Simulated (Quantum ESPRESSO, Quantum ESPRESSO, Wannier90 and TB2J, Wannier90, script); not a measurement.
# Fe2Si: a test of exchange couplings that could not be completed

Aim: exchange couplings of Fe2Si from a Wannier model, and a test of them on the energies of other orders.

Calculated with Quantum ESPRESSO, Wannier90 and TB2J; PBE, plane waves, collinear spins.

## Step 1: Set-up

It takes space group I4/mmm (No. 139, tetragonal). The conventional cell has a = 2.695 Å, b = 2.695 Å, c = 8.905 Å, α = 90.00°, β = 90.00°, γ = 90.00°. Nearest to Fe lie 4 Si at 2.38 Å and 4 Fe at 2.49 Å. Nearest to Si lie 8 Fe at 2.38 Å. Farther neighbours are not listed.

Structure file:

```cif
data_structure
_symmetry_space_group_name_H-M 'P 1'
_symmetry_Int_Tables_number 1
_cell_length_a 4.8432
_cell_length_b 4.8432
_cell_length_c 4.8432
_cell_angle_alpha 147.692
_cell_angle_beta 147.692
_cell_angle_gamma 46.340
_cell_volume 32.34
loop_
_atom_site_label
_atom_site_type_symbol
_atom_site_fract_x
_atom_site_fract_y
_atom_site_fract_z
_atom_site_occupancy
Fe1 Fe 0.33963 0.33963 0.00000 1
Fe2 Fe 0.66037 0.66037 0.00000 1
Si3 Si 0.00000 0.00000 0.00000 1
```

The cell is taken from the Materials Project. The cell comes from a database of computed structures and need not be a phase that has been made.

## Step 2: Collinear state

Isotropic couplings come from the two spin channels of a collinear state, so this run has no spin–orbit coupling. It also sets the energy scale for the windows.

Starting order: parallel moments.

scf.in

```
&control
  calculation = 'scf', prefix = 'w', outdir = './tmp', pseudo_dir = './pseudo'
/
&system
  ibrav = 0, nat = 3, ntyp = 2
  ecutwfc = 68
  occupations = 'smearing', smearing = 'fd', degauss = 0.003675
  nbnd = 33
  nspin = 2
  starting_magnetization(1) = 0.262
/
&electrons
  conv_thr = 1e-09, mixing_beta = 0.4, mixing_mode = 'plain', electron_maxstep = 100
/
CELL_PARAMETERS angstrom
 -1.34748400 1.34748400 4.45256800
 1.34748400 -1.34748400 4.45256800
 1.34748400 1.34748400 -4.45256800
ATOMIC_SPECIES
 Fe 1.0 Fe.upf
 Si 1.0 Si.upf
ATOMIC_POSITIONS crystal
 Fe 0.33963200 0.33963200 0.00000000
 Fe 0.66036800 0.66036800 0.00000000
 Si 0.00000000 0.00000000 0.00000000
K_POINTS automatic
 9 9 9 0 0 0
```

The run is started by

```bash
> OMP_NUM_THREADS=1 mpirun -n 4 pw.x -nk 4 -in scf.in > scf.out
```

Log:

```text
[excerpt: banner, timings and solver notes left out]
Program PWSCF v.7.5 starts
     bravais-lattice index     =            0
     lattice parameter (alat)  =       9.1524  a.u.
     unit-cell volume          =     218.2300 (a.u.)^3
     number of atoms/cell      =            3
     number of atomic types    =            2
     number of electrons       =        36.00
     number of Kohn-Sham states=           33
     kinetic-energy cutoff     =      68.0000  Ry
     charge density cutoff     =     272.0000  Ry
     scf convergence threshold =      1.0E-09
     mixing beta               =       0.4000
     number of iterations used =            8  plain     mixing
     Exchange-correlation= PBE
                           (   1   4   3   4   0   0   0)
     celldm(1)=   9.152361  celldm(2)=   0.000000  celldm(3)=   0.000000
     celldm(4)=   0.000000  celldm(5)=   0.000000  celldm(6)=   0.000000
     crystal axes: (cart. coord. in units of alat)
               a(1) = (  -0.278221   0.278221   0.919340 )
               a(2) = (   0.278221  -0.278221   0.919340 )
               a(3) = (   0.278221   0.278221  -0.919340 )
     reciprocal axes: (cart. coord. in units 2 pi/alat)
               b(1) = ( -0.000000  1.797135  0.543868 )
               b(2) = (  1.797135 -0.000000  0.543868 )
               b(3) = (  1.797135  1.797135  0.000000 )
     PseudoPot. # 1 for Fe read from file:
     ./pseudo/Fe.upf
     Pseudo is Norm-conserving + core correction, Zval = 16.0
     Generated using ONCVPSP code by D. R. Hamann
     PseudoPot. # 2 for Si read from file:
     ./pseudo/Si.upf
     Pseudo is Norm-conserving + core correction, Zval =  4.0
     Generated using ONCVPSP code by D. R. Hamann
     atomic species   valence    mass     pseudopotential
     Fe               16.00     1.00000     Fe( 1.00)
     Si                4.00     1.00000     Si( 1.00)
     Starting magnetic structure
     atomic species   magnetization
     Fe              0.262
     Si              0.000
     16 Sym. Ops., with inversion, found
   Cartesian axes
     site n.     atom                  positions (alat units)
         1        Fe     tau(   1) = (   0.0000000   0.0000000   0.6244748  )
         2        Fe     tau(   2) = (   0.0000000   0.0000000   1.2142058  )
         3        Si     tau(   3) = (   0.0000000   0.0000000   0.0000000  )
[... cut ...]
     estimated scf accuracy    <       0.00000005 Ry
     total magnetization       =     2.57 Bohr mag/cell
     absolute magnetization    =     2.95 Bohr mag/cell
     iteration # 12     ecut=    68.00 Ry     beta= 0.40
     total energy              =    -509.80234468 Ry
     estimated scf accuracy    <       0.00000002 Ry
     total magnetization       =     2.57 Bohr mag/cell
     absolute magnetization    =     2.95 Bohr mag/cell
     iteration # 13     ecut=    68.00 Ry     beta= 0.40
     total energy              =    -509.80234470 Ry
     estimated scf accuracy    <          1.2E-09 Ry
     total magnetization       =     2.57 Bohr mag/cell
     absolute magnetization    =     2.95 Bohr mag/cell
     iteration # 14     ecut=    68.00 Ry     beta= 0.40
     Magnetic moment per site  (integrated on atomic sphere of radius R)
     atom   1 (R=0.203)  charge= 14.3464  magn=  1.3650
     atom   2 (R=0.203)  charge= 14.3464  magn=  1.3650
     atom   3 (R=0.203)  charge=  1.9818  magn= -0.0703
     End of self-consistent calculation
     Number of k-points >= 100: set verbosity='high' to print the bands.
     the Fermi energy is    18.1554 ev
!    total energy              =    -509.80234470 Ry
     estimated scf accuracy    <          4.2E-10 Ry
     smearing contrib. (-TS)   =      -0.00130897 Ry
     internal energy E=F+TS    =    -509.80103573 Ry
     The total energy is F=E-TS. E is the sum of the following terms:
     one-electron contribution =    -254.31229847 Ry
     hartree contribution      =     150.13863538 Ry
     xc contribution           =     -74.42341043 Ry
     ewald contribution        =    -331.20396221 Ry
     total magnetization       =     2.57 Bohr mag/cell
     absolute magnetization    =     2.96 Bohr mag/cell
     convergence has been achieved in  14 iterations
     XML data file, charge density, pseudopotentials, collected wavefunctions
     Called by init_run:
     Called by electrons:
     Called by c_bands:
     Called by *egterg:
     Called by h_psi:
                                        0.00s GPU  (    1737 calls)
     General routines
     Parallel routines
=------------------------------------------------------------------------------=
   JOB DONE.
=------------------------------------------------------------------------------=
=------------------------------------------------------------------------------=
   JOB DONE.
=------------------------------------------------------------------------------=
```

Elapsed: 1.9 min, on 4 MPI ranks of Arm Neoverse V2, shared host.

Numbers from this step:

```yaml
fermi_energy: 18.16 eV
magnetization: 2.57 μB
absolute_magnetization: 2.96 μB
```

Spin moment in the sphere by atom:

```
atom  spin moment in the sphere (μB)
 Fe1                            1.36
 Fe2                            1.36
 Si3                           -0.07
```

The run ends ferromagnetic, in the typed pattern.

## Step 3: Non-self-consistent run

This interface needs every point of a uniform mesh, without symmetry, and many empty states for the outer window.

nscf.in

```
&control
  calculation = 'nscf', prefix = 'w', outdir = './tmp', pseudo_dir = './pseudo', verbosity = 'low'
/
&system
  ibrav = 0, nat = 3, ntyp = 2
  ecutwfc = 68
  occupations = 'smearing', smearing = 'fd', degauss = 0.003675
  nbnd = 54
  nspin = 2
  starting_magnetization(1) = 0.262
  nosym = .true., noinv = .true.
/
&electrons
  conv_thr = 1e-09, mixing_beta = 0.4, mixing_mode = 'plain', electron_maxstep = 100, diago_full_acc = .true.
/
CELL_PARAMETERS angstrom
 -1.34748400 1.34748400 4.45256800
 1.34748400 -1.34748400 4.45256800
 1.34748400 1.34748400 -4.45256800
ATOMIC_SPECIES
 Fe 1.0 Fe.upf
 Si 1.0 Si.upf
ATOMIC_POSITIONS crystal
 Fe 0.33963200 0.33963200 0.00000000
 Fe 0.66036800 0.66036800 0.00000000
 Si 0.00000000 0.00000000 0.00000000
K_POINTS crystal
216
 0.0000000000 0.0000000000 0.0000000000 0.00462963
 0.0000000000 0.0000000000 0.1666666667 0.00462963
 0.0000000000 0.0000000000 0.3333333333 0.00462963
 ... (the rest of the uniform mesh)
```

The run is started by

```bash
> OMP_NUM_THREADS=1 mpirun -n 4 pw.x -nk 4 -in nscf.in > nscf.out
```

Log:

```text
[excerpt: banner, timings and solver notes left out]
[banner, memory and clock lines left out]
     bravais-lattice index     =            0
     lattice parameter (alat)  =       9.1524  a.u.
     unit-cell volume          =     218.2300 (a.u.)^3
     number of atoms/cell      =            3
     number of atomic types    =            2
     number of electrons       =        36.00
     number of Kohn-Sham states=           54
     kinetic-energy cutoff     =      68.0000  Ry
     charge density cutoff     =     272.0000  Ry
[...]
new r_m :   0.2028 (alat units)  1.8563 (a.u.) for type    2
     The potential is recalculated from file :
     ./tmp/w.save/charge-density
     Starting wfcs are   24 randomized atomic wfcs +   30 random wfcs
     Band Structure Calculation
     End of band structure calculation
     Number of k-points >= 100: set verbosity='high' to print the bands.
     the Fermi energy is    18.2076 ev
     (compare with:    18.1554 eV, computed in scf)
     XML data file, pseudopotentials, collected wavefunctions
                                        0.00s GPU  (    3985 calls)
                                        0.00s GPU  (    3985 calls)
```

The job ended after 4.5 min (4 MPI ranks).

## Step 4: The interface to Wannier90, spin up

Overlaps and projections are written for Wannier90; the same call with spin_component = 'down' serves the other channel.

pw2wan.in

```
&inputpp
  outdir = './tmp', prefix = 'w', seedname = 'w_up'
  write_mmn = .true., write_amn = .true., spin_component = 'up'
/
```

The run is started by

```bash
> OMP_NUM_THREADS=1 mpirun -n 4 pw2wannier90.x -in pw2wan.in > pw2wannier90_up.out
```

Log:

```text
[excerpt: banner, timings and solver notes left out]
[banner, memory and clock lines left out]
     Reading nscf_save data
     ./tmp/w.save/
     IMPORTANT: XC functional enforced from input :
     Exchange-correlation= PBE
                           (   1   4   3   4   0   0   0)
     Any further DFT definition will be discarded
     Please, verify this is what you really want
     Reading collected, re-writing distributed wavefunctions
      Spin CASE ( up )
  Wannier mode is: standalone
  -----------------
  *** Reading nnkp
  -----------------
[...]
-0.000000   -0.000000    0.624471  1  2  1    1.000000
[... cut ...]
  Reading data about k-point neighbours
  All neighbours are found
  Opening pp-files
  *** Compute  A projections
  Number of local k points =      432
     431     432
  AMN calculated
  ---------------
  *** Compute  M
  ---------------
  Number of local k points =      432
     431     432
  MMN calculated
  *** Orbital terms are not computed
  *** SHC terms are not computed
  ----------------
  *** Write bands
  ----------------
  *** Plot info is not printed
  *** Parity info is not printed
  ------------
  *** Stop pp
  ------------
     Internal routines:
     Internal routines:
```

The job ended after 45 s (4 MPI ranks; 3 min of CPU time).

## Step 5: Wannier90, spin up

The subspace is chosen for smoothness across the zone with the frozen states kept; with no localisation steps the functions are the projections of the trial orbitals on that subspace.

w_up.win

```
num_wann = 22
num_bands = 46
exclude_bands = 1-8
dis_win_max = 64.01
dis_froz_max = 20.16
dis_num_iter = 100
dis_conv_tol = 1e-7
dis_mix_ratio = 0.8
num_iter = 0
conv_tol = 1e-6
conv_window = 4
num_print_cycles = 50
guiding_centres = true
write_hr = true
write_xyz = true
begin projections
f=0.339632,0.339632,0.000000:s;p;d
f=0.660368,0.660368,0.000000:s;p;d
f=0.000000,0.000000,0.000000:s;p
end projections
begin unit_cell_cart
ang
 -1.34748400 1.34748400 4.45256800
 1.34748400 -1.34748400 4.45256800
 1.34748400 1.34748400 -4.45256800
end unit_cell_cart
begin atoms_frac
Fe 0.33963200 0.33963200 0.00000000
Fe 0.66036800 0.66036800 0.00000000
Si 0.00000000 0.00000000 0.00000000
end atoms_frac
mp_grid = 6 6 6
begin kpoints
 0.0000000000 0.0000000000 0.0000000000
 0.0000000000 0.0000000000 0.1666666667
 0.0000000000 0.0000000000 0.3333333333
 ... (the rest of the uniform mesh)
end kpoints
```

The run is started by

```bash
> OMP_NUM_THREADS=1 mpirun -n 4 wannier90.x w_up > wannier90_up.out
```

Log:

```text
[excerpt: banners, tables of k-points and intermediate centres left out]
                                    SYSTEM
                                    ------
                              Lattice Vectors (Ang)
                    a_1    -1.347484   1.347484   4.452568
                    a_2     1.347484  -1.347484   4.452568
                    a_3     1.347484   1.347484  -4.452568
                   Unit Cell Volume:      32.33834  (Ang^3)
                        Reciprocal-Space Vectors (Ang^-1)
                    b_1    -0.000000   2.331451   0.705569
[...]
 All done: wannier90 exiting
```

Hardware: 4 MPI ranks.

Wannier90's subspace iteration was stopped at its cap, which is common practice; the check of the interpolation is the first test of the model.

Read from the output:

* gauge-invariant spread: 13.42 Å²
* diagonal spread: 0.002274 Å²
* off-diagonal spread: 10.67 Å²
* total spread: 24.09 Å²

Interpolated by postw90 (geninterp) along a path through the zone, the model misses the run's bands near the Fermi energy by 10 meV r.m.s. (83 meV at most).

## Step 6: Wannier90, spin down

w_dn.win is the same file as w_up.win; the overlaps are those of the other spin channel.

The run is started by

```bash
> OMP_NUM_THREADS=1 mpirun -n 4 wannier90.x w_dn > wannier90_dn.out
```

Log:

```text
[excerpt: banners, tables of k-points and intermediate centres left out]
                                    SYSTEM
                                    ------
                              Lattice Vectors (Ang)
                    a_1    -1.347484   1.347484   4.452568
                    a_2     1.347484  -1.347484   4.452568
                    a_3     1.347484   1.347484  -4.452568
                   Unit Cell Volume:      32.33834  (Ang^3)
                        Reciprocal-Space Vectors (Ang^-1)
                    b_1    -0.000000   2.331451   0.705569
[...]
 All done: wannier90 exiting
```

Hardware: 4 MPI ranks.

Wannier90's subspace iteration was stopped at its cap, which is common practice; the check of the interpolation is the first test of the model.

This step gave:

* gauge-invariant spread: 13.66 Å²
* diagonal spread: 0.002301 Å²
* off-diagonal spread: 10.89 Å²
* total spread: 24.55 Å²

Interpolated by postw90 (geninterp) along a path through the zone, the model misses the run's bands near the Fermi energy by 5.2 meV r.m.s. (26 meV at most).

(Continued in part 2 of 2.)

[Logs and program files are shortened in this print: banners, set-up blocks, solver, clock and traceback lines can be left out without a mark of their own.]

[Logs are printed without paths, hosts, clocks, repeated set-up lines and the standing remarks that a program may print on its own settings, such as how far it seeks lower states.]

[Hosts, paths, dates, database ids (printed as entryN), source tags and the programs' standing remarks are cut or masked in the printed files.]

[Where a cell is said to come from a database of computed structures, the database is the Materials Project.]

[Lattice constants of own cells that a recipe calls measured were typed without a cited source.]
